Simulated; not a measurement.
**Magnetic state of Eu from several starts**

Does Eu prefer parallel or opposed moments?

Method: PBE with U = 6 eV on Eu f; plane-wave spin-polarised DFT, collinear, PAW, self-consistent single point; PAW set soft_1.

The database entry behind the starting cell differs from later determinations by our own check (about 0.5 % long), so it need not match the best structure at ambient conditions.

**1. Starting point**

It takes space group Im-3m (No. 229, cubic). The conventional cell has a = 4.606 Å, b = 4.606 Å, c = 4.606 Å, α = 90.00°, β = 90.00°, γ = 90.00°. Nearest to Eu lie 8 Eu at 3.99 Å.

**2. Run 1 (ferro +)**

The density is converged from the given moments; the state reached depends on that start.

All moments start parallel, the simplest order.

input.yaml reads:

```yaml
crystal:
  lattice:
    - [-2.303, 2.303, 2.303]
    - [2.303, -2.303, 2.303]
    - [2.303, 2.303, -2.303]
  atoms:
    - { symbol: Eu, position: [0.0, 0.0, 0.0], spin: 7.0 }
magnetization:
  spin_polarized: true
kpoints:
  mp_grid: { grid: [10, 10, 10] }
hamiltonian:
  xc: pbe
  hubbard: { sites: [{ species: Eu, l: f, u_eff: 6.0 }] }
  pseudopotentials: { kind: paw, paw: { folder: soft_1 } }
scf:
  occupations: { method: fermi_dirac, width: 0.05 }
  lower_state_search: "off"
checkpoint:
  write: ground.run
  compress: false
  write_wavefunctions: false
  write_every: 100000
```

Launch:

```
> dft run input.yaml --threads 4 --pin off --max-ram 8192MiB --backend cpu --events-out ev --progress --plain --runs-dir out
```

Numbers of over 12 decimals in the logs are rounded to 6 here.

Output:

```text
Eu: projections on atomic orbitals take those of the free atom [Kr 4d10] 4f7 5s2 5p6 5d0 6s2, of charge +0.00 (hamiltonian.pseudopotentials.projection_atoms); the dataset's partial waves leave at most 1.1e-3 of an orbital's norm unspanned inside its sphere
Engine: dft, aarch64-unknown-linux-gnu
Pseudopotentials: kind: paw
Pseudopotential: Eu, paw, valence charge 17, recommended cutoff 420 eV (normal), soft_1/Eu.paw
Functional definition: PBE
  parameter kappa = 0.804
  parameter beta = 0.066725
  exchange = pbe_x(kappa = kappa, mu = beta*pi^2/3)
  correlation = pbe_c(beta = beta)
Crystal: 1 atoms, lattice volume = 48.859 Å³
Basis set: ecut = 420 eV, 959 PW (Γ)
Bands: 16, of which v1, the nominal top of the filled ones, is band 9 counted from 1 (8 counted from 0)
Symmetry: 48 space group operations
Space group: Im-3m (ITA 229), of the structure as read, at distance tolerance 3.7e-5 Å
Magnetic group: BNS 229.140 (UNI 1642), of the structure as read, at distance tolerance 3.7e-5 Å
k-points: 47 of 1000
Non-local potential: Eu, projectors of the file, l = 0: 3, l = 1: 2, l = 2: 2, l = 3: 3
PAW form: soft (Blöchl's): semilocal exchange-correlation on the pseudo side does not see the compensation charge
PAW one-centre angular grid: Eu, 590 points (default); XC on 64 Gauss nodes
Initial density: superposition of atomic densities (chi_scale 0.1, normalization cell)
Starting moments: Σ|m| = 7 μB on 1 of 1 site
Initial wavefunctions: pseudopotential atomic-orbital guess
Functional: x = pbe(κ = 0.804, μ = 0.219515), c = pbe(β = 0.066725)
SCF iter   1: F=—  HF=-8764.865911 eV  |F-HF|=—  |Δ(HF+E_count)|=         —  Δρ=2.64e-1 (↑2.64e-1 ↓1.94e-1)  dr2=2.33e0  dr2_m=2.34e1  M=7.979 μB ∫|m|=7.979 μB  β_m=1.00  ethr=3.10e-3  ⟨swp⟩=5.8  Hψ=6715  notcnv=0
preconditioner: auto → Kerker (q_TF=auto, 2.288 Å⁻¹)  [metal: Δε(μ)=0.018 eV  Ē_g=7.243 eV  σ=0.050 eV  W_gap=0.09  n_scr=12 (ndim 8)  ℏωp=15.9 eV  f_vac=0.000  D(μ)=2.49/eV (n_scr^D=18)]
spin=Collinear: Kerker preconditioning applied to the charge; magnetization (m = ρ↑ − ρ↓) channel mixes plain (no charge-response kernel on spin).
SCF iter   2: F=—  HF=-8759.574222 eV  |F-HF|=—  |Δ(HF+E_count)|=    5.29e0  Δρ=4.69e-2 (↑4.69e-2 ↓1.49e-2)  dr2=5.89e-1  dr2_m=3.97e-1  M=7.730 μB ∫|m|=7.730 μB  β_m=1.00  ethr=3.10e-3  ⟨swp⟩=3.5  Hψ=4461  notcnv=0  defer=146
SCF iter   3: F=—  HF=-8760.637957 eV  |F-HF|=—  |Δ(HF+E_count)|=    1.06e0  Δρ=1.01e-2 (↑1.01e-2 ↓2.75e-3)  dr2=7.78e-2  dr2_m=9.76e-3  M=7.596 μB ∫|m|=7.596 μB  β_m=1.00  ethr=3.10e-3  ⟨swp⟩=3.9  Hψ=4456  notcnv=0  defer=158
SCF iter   4: F=—  HF=-8763.504059 eV  |F-HF|=—  |Δ(HF+E_count)|=    2.87e0  Δρ=4.92e-3 (↑4.92e-3 ↓3.60e-3)  dr2=5.51e-3  dr2_m=6.12e-3  M=7.522 μB ∫|m|=7.522 μB  β_m=0.30  ethr=4.58e-4  ⟨swp⟩=4.6  Hψ=4239  notcnv=0  defer=174
SCF iter   5: F=—  HF=-8765.386009 eV  |F-HF|=—  |Δ(HF+E_count)|=    1.88e0  Δρ=5.06e-3 (↑5.04e-3 ↓5.06e-3)  dr2=1.50e-3  dr2_m=9.95e-3  M=7.496 μB ∫|m|=7.496 μB  β_m=0.30  ethr=3.24e-5  ⟨swp⟩=3.3  Hψ=3662  notcnv=0  defer=154
SCF iter   6: F=—  HF=-8766.027486 eV  |F-HF|=—  |Δ(HF+E_count)|=   6.41e-1  Δρ=5.85e-3 (↑5.85e-3 ↓4.67e-3)  dr2=1.01e-3  dr2_m=1.22e-2  M=7.480 μB ∫|m|=7.480 μB  β_m=0.30  ethr=8.82e-6  ⟨swp⟩=3.8  Hψ=3660  notcnv=0  defer=162
SCF iter   7: F=—  HF=-8766.415088 eV  |F-HF|=—  |Δ(HF+E_count)|=   3.88e-1  Δρ=4.42e-3 (↑3.95e-3 ↓4.42e-3)  dr2=1.58e-4  dr2_m=7.75e-3  M=7.470 μB ∫|m|=7.470 μB  β_m=0.30  ethr=5.93e-6  ⟨swp⟩=2.9  Hψ=3659  notcnv=0  defer=158
SCF iter   8: F=—  HF=-8766.575850 eV  |F-HF|=—  |Δ(HF+E_count)|=   1.61e-1  Δρ=3.96e-3 (↑3.96e-3 ↓3.37e-3)  dr2=1.91e-4  dr2_m=5.96e-3  M=7.460 μB ∫|m|=7.460 μB  β_m=0.30  ethr=9.32e-7  ⟨swp⟩=3.4  Hψ=3468  notcnv=0  defer=157
SCF iter   9: F=—  HF=-8766.657707 eV  |F-HF|=—  |Δ(HF+E_count)|=   8.19e-2  Δρ=2.85e-3 (↑2.45e-3 ↓2.85e-3)  dr2=8.94e-5  dr2_m=3.14e-3  M=7.454 μB ∫|m|=7.454 μB  β_m=0.30  ethr=9.32e-7  ⟨swp⟩=2.5  Hψ=2573  notcnv=0  defer=157
SCF iter  10: F=—  HF=-8766.695950 eV  |F-HF|=—  |Δ(HF+E_count)|=   3.82e-2  Δρ=2.28e-3 (↑1.97e-3 ↓2.28e-3)  dr2=5.32e-5  dr2_m=2.02e-3  M=7.448 μB ∫|m|=7.448 μB  β_m=0.30  ethr=5.26e-7  ⟨swp⟩=2.7  Hψ=2905  notcnv=0  defer=157
Mixer restart at iter 10: flushing history
spin-set hold released at iteration 10 (site moments contracting): the magnetisation degrees of freedom join the quasi-Newton model from the next iteration; the mixer history was flushed
SCF iter  11: F=—  HF=-8766.715230 eV  |F-HF|=—  |Δ(HF+E_count)|=   1.93e-2  Δρ=1.81e-3 (↑1.56e-3 ↓1.81e-3)  dr2=3.51e-5  dr2_m=1.27e-3  M=7.442 μB ∫|m|=7.442 μB  β_m=0.64  ethr=3.13e-7  ⟨swp⟩=2.6  Hψ=2785  notcnv=0  defer=157
SCF iter  12: F=—  HF=-8766.735249 eV  |F-HF|=—  |Δ(HF+E_count)|=   2.00e-2  Δρ=4.48e-4 (↑4.48e-4 ↓3.01e-4)  dr2=8.39e-6  dr2_m=6.23e-5  M=7.423 μB ∫|m|=7.423 μB  β_m=0.82  ethr=2.06e-7  ⟨swp⟩=3.1  Hψ=3635  notcnv=0  defer=157
SCF iter  13: F=—  HF=-8766.735355 eV  |F-HF|=—  |Δ(HF+E_count)|=   1.05e-4  Δρ=1.29e-4 (↑1.29e-4 ↓1.14e-4)  dr2=9.28e-6  dr2_m=4.03e-6  M=7.416 μB ∫|m|=7.416 μB  β_m=0.75  ethr=4.94e-8  ⟨swp⟩=2.0  Hψ=2586  notcnv=0  defer=157
SCF iter  14: F=—  HF=-8766.735373 eV  |F-HF|=—  |Δ(HF+E_count)|=   1.82e-5  Δρ=1.12e-4 (↑1.12e-4 ↓7.20e-5)  dr2=2.37e-6  dr2_m=3.25e-6  M=7.412 μB ∫|m|=7.412 μB  β_m=0.72  ethr=4.94e-8  ⟨swp⟩=2.0  Hψ=2513  notcnv=0  defer=157
SCF iter  15: F=—  HF=-8766.735388 eV  |F-HF|=—  |Δ(HF+E_count)|=   1.53e-5  Δρ=5.13e-5 (↑5.13e-5 ↓4.90e-5)  dr2=9.18e-8  dr2_m=1.10e-6  M=7.409 μB ∫|m|=7.409 μB  β_m=0.86  ethr=5.88e-10  ⟨swp⟩=7.3  Hψ=8711  notcnv=0
iter 16 met the thresholds in force, and the SCF goes on: an eigenvalue changes by 0.78 meV, over its tolerance of 0.50 meV (output.eigenvalues, Limitations)
SCF iter  16: F=-8766.735403 eV  HF=-8766.735402 eV  |F-HF|=3.06e-7  |Δ(HF+E_count)|=   1.41e-5  Δρ=1.41e-5 (↑1.41e-5 ↓1.21e-5)  dr2=1.72e-8  dr2_m=7.15e-8  M=7.403 μB ∫|m|=7.403 μB  β_m=0.87  ethr=5.40e-10  ⟨swp⟩=3.6  Hψ=3580  notcnv=0
SCF iter  17: F=-8766.735403 eV  HF=-8766.735403 eV  |F-HF|=6.73e-9  |Δ(HF+E_count)|=   8.62e-7  Δρ=1.90e-6 (↑1.90e-6 ↓1.74e-6)  dr2=9.85e-10  dr2_m=1.24e-9  M=7.401 μB ∫|m|=7.401 μB  ethr=1.01e-10  ⟨swp⟩=1.4  Hψ=4267  notcnv=0
SCF 1 converged in 17 iterations: F = -8766.735403 eV  dr2 = 9.85e-10
  greatest PAW one-centre occupation: 1.002 electrons in one spin orbital (limit 2), on the Eu atom at site 0 (counted from 0), in its partial waves of l = 0
SCF converged after 17 iterations
an eigenvalue changed by more than its tolerance at an iteration that met the thresholds in force, so the SCF went on 1 time: the last check found none over its tolerance
Magnetization: 7.4015 μB (12.2007 up, 4.7993 down)
Absolute magnetization: 7.4015 μB (∫|ρ↑−ρ↓|, with the PAW one-centre terms)
Spin contamination: 0.0050 ħ² per cell (⟨S²⟩ above its minimum at these occupations)
Per-site moments (μB) at R_I (Å): [(7.159235, 1.645427)]
Free energy (F): -8766.735403 eV
Harris-Foulkes:  -8766.735403 eV  (|F-HF|=6.73e-9)
Internal energy: -8766.723867 eV  (E = F + TS)
E sigma→0 (E₀):  -8766.729635 eV
Entropy (-TS):   -0.011537 eV (-11.537 meV/atom)
Fermi energy:    7.543237 eV
--- Per-component energies (eV) ---
  E_band       = -87.646656
  E_kinetic    = 288.385824
  E_local      = -2444.677216  (includes V_loc(G=0)·N_el)
  E_nonlocal   = 683.934579
  E_hartree    = 964.152342
  E_xc         = -143.745289
  E_vxc        = -167.373737  (∫ρ·V_xc dr)
  E_hubbard    = 0.051160  (on-site DFT+U / exact-exchange correction)
  E_vhub       = -20.852121  (the Hubbard potential's part of the band-sum identity)
  E_paw        = -6470.810822  (= ΣΔE_a)
  E_vpaw       = -355.370097  (= ΣTr[D̂ρ^β])
  E_aug_tail   = -0.000000  (compensation charges beyond the density's cutoff)
  E_ewald      = -1644.014444
  E_smearing   = -0.011537  (= −TS)
  E_closure    = 0.000000  (closes the sum)
  Σ components = -8766.735403   (vs F -8766.735403, Δ=0.00e0)
Occupation matrices written to <dir>
```

Elapsed: 2.8 s, on 4 threads of Arm Neoverse V1, shared host; peak memory 0.34 GiB; 9.3 s of CPU time.

Site moment by atom:

```tsv
atom	site moment (μB)
Eu1	7.16
```

The run ends ferromagnetic, with moments up to 7.16 μB.

**3. Run 2 (antiferro q=(1/2,1/2,1/2) +−)**

Wavevectors q are in fractions of the reciprocal vectors of the first cell as typed.

Opposed moments come next; the k mesh has the same density, so that energies compare.

The cell is doubled to 2 atoms to hold this order.

input.yaml, the sections that differ from step 2:

```yaml
crystal:
  lattice:
    - [-4.606, 4.606, 4.606]
    - [0.0, 0.0, 4.606]
    - [0.0, 4.606, 0.0]
  atoms:
    - { symbol: Eu, position: [0.0, 0.0, 0.0], spin: 7.0 }
    - { symbol: Eu, position: [0.5, 0.0, 0.0], spin: -7.0 }
kpoints:
  mp_grid: { grid: [5, 10, 10] }
output:
  write_density: true
  write_potential: true
  elf: true
  volumetric_format: npy
# magnetization, hamiltonian, scf, checkpoint: as in step 2
```

Output:

```text
[...]
band count auto-derived: 30, from the close of a first SCF at 29 (N_el = 34.0; filled up to band 17; 29 by the electrons, moments and atoms)
[...]
Crystal: 2 atoms, lattice volume = 97.717 Å³
Basis set: ecut = 420 eV, 1935 PW (Γ)
Bands: 29, of which v1, the nominal top of the filled ones, is band 17 counted from 1 (16 counted from 0)
[... 1 set-up line as in the run before ...]
[...]
k-points: 28 of 500
[...]
Starting moments: Σ|m| = 14 μB on 2 of 2 sites
Starting magnetic order: antiferromagnet; a translation exchanges its spin sublattices: spin-degenerate at every k-point
[...]
SCF iter   1: F=—  HF=-17529.703199 eV  |F-HF|=—  |Δ(HF+E_count)|=         —  Δρ=2.32e-1 (↑2.32e-1 ↓2.32e-1)  dr2=4.57e0  dr2_m=4.70e1  M=0.000 μB ∫|m|=14.636 μB  β_m=1.00  ethr=3.10e-3  ⟨swp⟩=5.1  Hψ=3276  notcnv=0
[...]
SCF iter  12: F=-17533.440359 eV  HF=-17533.440359 eV  |F-HF|=8.37e-11  |Δ(HF+E_count)|=   9.88e-8  Δρ=1.98e-6 (↑1.98e-6 ↓1.98e-6)  dr2=1.93e-8  dr2_m=9.00e-10  M=0.000 μB ∫|m|=14.204 μB  ethr=2.94e-10  ⟨swp⟩=15.5  Hψ=4469  notcnv=0
SCF 1, on 29 bands, converged in 12 iterations: F = -17533.440359 eV; the run's SCF on all bands comes behind
[...]
The result of the SCF on 29 bands, without forces or a stress, told ahead of the SCF on all bands, whose result is the run's:
SCF converged after 12 iterations
Magnetization: 0.0000 μB (17.0000 up, 17.0000 down)
Absolute magnetization: 14.2036 μB (∫|ρ↑−ρ↓|, with the PAW one-centre terms)
[...]
Per-site moments (μB) at R_I (Å): [(7.040718, 1.645427), (-7.040718, 1.645427)]
Free energy (F): -17533.440359 eV
[...]
Internal energy: -17533.425542 eV  (E = F + TS)
E sigma→0 (E₀):  -17533.432950 eV
Entropy (-TS):   -0.014817 eV (-7.408 meV/atom)
Fermi energy:    7.435305 eV
[...]
--- Band table (eV; the first three rows and the last of 56) ---
  k-point 0 ↑: bands = [... 13 lower, 4.7354, 4.7354, 4.7354, 7.0657, 7.0657, 9.7446, 9.7446, 9.7446, ... 8 higher]
  k-point 1 ↑: bands = [... 13 lower, 4.7324, 4.7343, 4.7386, 7.1605, 7.1726, 9.5898, 9.6328, 9.9143, ... 8 higher]
  k-point 2 ↑: bands = [... 13 lower, 4.7334, 4.7360, 4.7463, 7.3208, 7.4267, 9.1611, 9.2322, 9.9366, ... 8 higher]
  k-point 27 ↓: bands = [... 13 lower, 4.7549, 4.7589, 7.6815, 7.7613, 7.9197, 7.9197, 8.0768, 8.0768, ... 8 higher]
Bands: 30, of which v1, the nominal top of the filled ones, is band 17 counted from 1 (16 counted from 0)
[...]
Starting moments: Σ|m| = 14 μB on 2 of 2 sites; this step starts from the density that it was given
iter 1 solved again at ethr=3.99e-8 eV; its pass at ethr=3.10e-3 eV (dr2=1.36e-5 eV) is discarded
[...]
SCF iter   2: F=-17533.440359 eV  HF=-17533.440359 eV  |F-HF|=2.21e-9  |Δ(HF+E_count)|=   1.50e-8  Δρ=1.76e-6 (↑1.76e-6 ↓1.76e-6)  dr2=1.28e-8  dr2_m=9.42e-10  M=0.000 μB ∫|m|=14.204 μB  ethr=5.40e-11  ⟨swp⟩=8.2  Hψ=3034  notcnv=0
SCF 2 converged in 2 iterations: F = -17533.440359 eV  dr2 = 1.28e-8
SCF converged after 14 iterations (12 of them on 29 bands)
Magnetization: 0.0000 μB (17.0000 up, 17.0000 down)
Absolute magnetization: 14.2036 μB (∫|ρ↑−ρ↓|, with the PAW one-centre terms)
[...]
Per-site moments (μB) at R_I (Å): [(7.040717, 1.645427), (-7.040717, 1.645427)]
Free energy (F): -17533.440359 eV
[...]
Internal energy: -17533.425542 eV  (E = F + TS)
E sigma→0 (E₀):  -17533.432950 eV
Entropy (-TS):   -0.014817 eV (-7.408 meV/atom)
Fermi energy:    7.435309 eV
[...]
--- Band table (eV; the first three rows and the last of 56) ---
  k-point 0 ↑: bands = [... 13 lower, 4.7355, 4.7355, 4.7355, 7.0657, 7.0657, 9.7446, 9.7446, 9.7446, ... 9 higher]
  k-point 1 ↑: bands = [... 13 lower, 4.7324, 4.7344, 4.7387, 7.1605, 7.1726, 9.5898, 9.6328, 9.9143, ... 9 higher]
  k-point 2 ↑: bands = [... 13 lower, 4.7334, 4.7360, 4.7463, 7.3208, 7.4267, 9.1611, 9.2322, 9.9366, ... 9 higher]
  k-point 27 ↓: bands = [... 13 lower, 4.7550, 4.7590, 7.6815, 7.7613, 7.9197, 7.9197, 8.0768, 8.0768, ... 9 higher]
Occupation matrices written to <dir>
```

Elapsed: 3.9 s, on 4 threads; peak memory 0.48 GiB.

Site moment by atom:

```tsv
atom	site moment (μB)
Eu1	7.04
Eu2	-7.04
```

The run ends antiferromagnetic, with moments up to 7.04 μB, 15.2 meV an atom above the first run in free energy.

**4. Order 3, typed as antiferro q=(0,0,1/2) +−**

A self-consistent run from these starting moments shows which magnetic state they lead to.

The cell is doubled to 2 atoms to hold this order.

This run holds the same structure in another cell (a 7.978 → 3.989 Å, b 4.606 → 3.989 Å, c 4.606 → 7.978 Å, α 90.0 → 109.5°, β 54.7 → 109.5°, γ 54.7 → 109.5°).

input.yaml, the sections that differ from step 3:

```yaml
crystal:
  lattice:
    - [-2.303, 2.303, 2.303]
    - [2.303, -2.303, 2.303]
    - [4.606, 4.606, -4.606]
  atoms:
    - { symbol: Eu, position: [0.0, 0.0, 0.0], spin: 7.0 }
    - { symbol: Eu, position: [0.0, 0.0, 0.5], spin: -7.0 }
kpoints:
  mp_grid: { grid: [10, 10, 5] }
# magnetization, hamiltonian, scf, checkpoint: as in step 3
# output: removed
```

Output:

```text
[...]
Crystal: 2 atoms, lattice volume = 97.717 Å³
Basis set: ecut = 420 eV, 1921 PW (Γ)
Bands: 29, of which v1, the nominal top of the filled ones, is band 17 counted from 1 (16 counted from 0)
Symmetry: 8 space group operations
[...]
k-points: 93 of 500
[...]
Starting moments: Σ|m| = 14 μB on 2 of 2 sites
[...]
k-point 0 ↑: bands = [... 13 lower, 4.7388, 4.7587, 4.7910, 6.3751, 8.3538, 8.3961, 9.7479, 9.7807, ... 9 higher]
  k-point 1 ↑: bands = [... 13 lower, 4.7371, 4.7594, 4.7909, 6.0825, 8.3569, 8.4650, 9.7106, 9.8453, ... 9 higher]
  k-point 2 ↑: bands = [... 13 lower, 4.7345, 4.7605, 4.7907, 5.3709, 8.5903, 8.6073, 9.3758, 9.6050, ... 9 higher]
  k-point 92 ↓: bands = [... 13 lower, 4.7729, 4.7765, 6.8753, 7.4158, 7.5251, 7.8128, 9.1718, 9.5526, ... 9 higher]
Occupation matrices written to <dir>
[key lines of the parts left out:]
SCF converged after 14 iterations (12 of them on 29 bands)
Magnetization: 0.0000 μB (17.0000 up, 17.0000 down)
Free energy (F): -17533.468337 eV
Fermi energy:    7.444711 eV
```

Elapsed: 11 s, on 4 threads; peak memory 0.71 GiB; 44 s of CPU time.

Site moment by atom:

```tsv
atom	site moment (μB)
Eu1	7.10
Eu2	-7.10
```

The run ends antiferromagnetic, with moments up to 7.10 μB, 1.23 meV an atom above the first run in free energy.

**5. Energies of the orders**

Lowest of the starts tried; no proof of the ground state. Ranking, by row:

```tsv
typed order	final state	order kept	energy over the lowest (meV an atom)	energy (meV a magnetic atom)	largest moment (μB)	net moment (μB a cell)	atoms
ferro +	ferromagnetic	yes	0	0	7.159	7.401	1
antiferro q=(0,0,1/2) +-	antiferromagnetic	yes	1.235	1.235	7.101	0	2
antiferro q=(1/2,1/2,1/2) +-	antiferromagnetic	yes	15.22	15.22	7.041	0	2
```

**6. Against a Heisenberg model**

Couplings from a run on the lowest state (constrained moments), the nearest shells, then any above a tenth of the largest J:

```tsv
pair	distance (Å)	mean J (meV)	range within the shell (meV)
Eu–Eu	3.99	3.66	0
Eu–Eu	4.61	1.69	0
Eu–Eu	6.51	-1.01	0
Eu–Eu	7.64	-0.397	0
Eu–Eu	7.98	-0.862	0
Eu–Eu	9.21	0.208	0
Eu–Eu	10.04	-0.328	0
Eu–Eu	10.30	-0.0448	0
```

With E = −Σ J e·e over ordered pairs, summed pair by pair out to 11.28 Å, the orders cost (meV a magnetic atom):

```tsv
typed order	self-consistent	from the couplings
ferro +	0.0	0.0
antiferro q=(0,0,1/2) +-	1.2	7.4
antiferro q=(1/2,1/2,1/2) +-	15.2	23.7
```

**7. What came out**

| Item | Value |
| --- | --- |
| lowest state found | ferromagnetic (typed ferro +) |
| largest site moment in that state | 7.16 μB |
| net moment a cell in that state | 7.4 μB |
| next state | antiferromagnetic, 1.23 meV a magnetic atom higher |

What this shows: Of the runs that finished, the ferromagnetic state from the start «ferro +» lies lowest, with moments up to 7.16 μB, 1.2 meV a magnetic atom below the next, an antiferromagnetic state. The two lowest states lie so close that the mesh, the functional or spin–orbit coupling could swap them. The moments on Eu change by no more than 2 % between the orders, so they keep their size. A coupling run on the lowest state with moments reads a negative rotation (-26 meV a cell at q = (0.20, 0.20, -0.20) of its cell, a point of a coarse mesh), so another order, collinear or not, may lie lower; for orders in the ranking the self-consistent energies outweigh this reading. The couplings rank the orders as the self-consistent runs do; the largest miss is 8.45 meV, on an order at 15.2 meV. The smearing matters: by the energies extrapolated to zero width, «antiferro q=(0,0,1/2) +−» would come first. These are free energies at a smearing of 0.05 eV; extrapolated to zero width the step to the next state is -0.781 meV a magnetic atom.

**Limits.** Only free energies at a smearing of 0.05 eV are compared; with states at the Fermi level the differences shift at zero width. Only 3 distinct collinear end states were compared; further patterns, canted and longer-period orders are not in the ranking. The cell is a database entry; whether it is the phase that this substance takes at low temperature was not checked, so the results belong to this structure alone. The program's own search for lower states was off in the run that this rests on. The 4f shell is half filled, so it carries no orbital moment to first order.

[Logs and program files are shortened in this print: banners, set-up blocks, solver, clock and traceback lines can be left out without a mark of their own.]

[Logs are printed without paths, hosts, clocks, repeated set-up lines and the standing remarks that a program may print on its own settings, such as how far it seeks lower states.]

[Hosts, paths, dates, database ids (printed as entryN), source tags and the programs' standing remarks are cut or masked in the printed files.]

[Where a cell is said to come from a database of computed structures, the database is the Materials Project.]
